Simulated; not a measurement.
Consider LiVS2 (P-3m1).

```
Li V S
1.0
     2.39023    0.00000   -2.39023
    -2.39023    2.39023    0.00000
     3.54383    3.54383    3.54383
Li V S
1 1 2
Direct
  0.00000 0.00000 0.50000
  0.00000 0.00000 0.00000
  0.33333 0.66667 0.23500
  0.66667 0.33333 0.76500
```

The cell and positions come from the Crystallography Open Database and are kept as given unless a step says otherwise. PAW set soft_2, made with PBE.

A constrained-RPA run (non-magnetic LDA; V t2g + anion p, bands v7 to c2, 6×6×4 mesh, medium accuracy) builds 9 functions on bands 7.4 eV wide, with 14.0 electrons in the window. The bare on-site interaction is 16.7 eV and the bare J 0.59 eV.

Q: What U and J survive the screening?

On the V t2g shell, U = 3.44 eV (21 % of the bare value), U′ = 2.52 eV, J = 0.45 eV.

The parent state is non-magnetic and the interaction static (zero frequency); U depends on the window and the orbitals, so it belongs to this model alone. A window that holds the anion p bands defines a model with explicit ligands; its U belongs to that model and is not the U of DFT+U.

The run (SCF and constrained RPA, LDA, LiVS2, 4 atoms, k-mesh 12×12×4, cutoff 420 eV, screening k-mesh 6×6×4) took 24 min on 4 threads of Arm Neoverse V1, shared host.

[Paths, hosts, dates, memory and timing lines, banners, echoed tables and standing remarks are left out of the program output.]

[Logs are printed without paths, hosts, clocks, repeated set-up lines and the standing remarks that a program may print on its own settings, such as how far it seeks lower states.]

[Runs of the session that timed out or met a known fault of the program may be left out.]

[Hosts, paths, dates, database ids (printed as entryN), source tags and the programs' standing remarks are cut or masked in the printed files.]
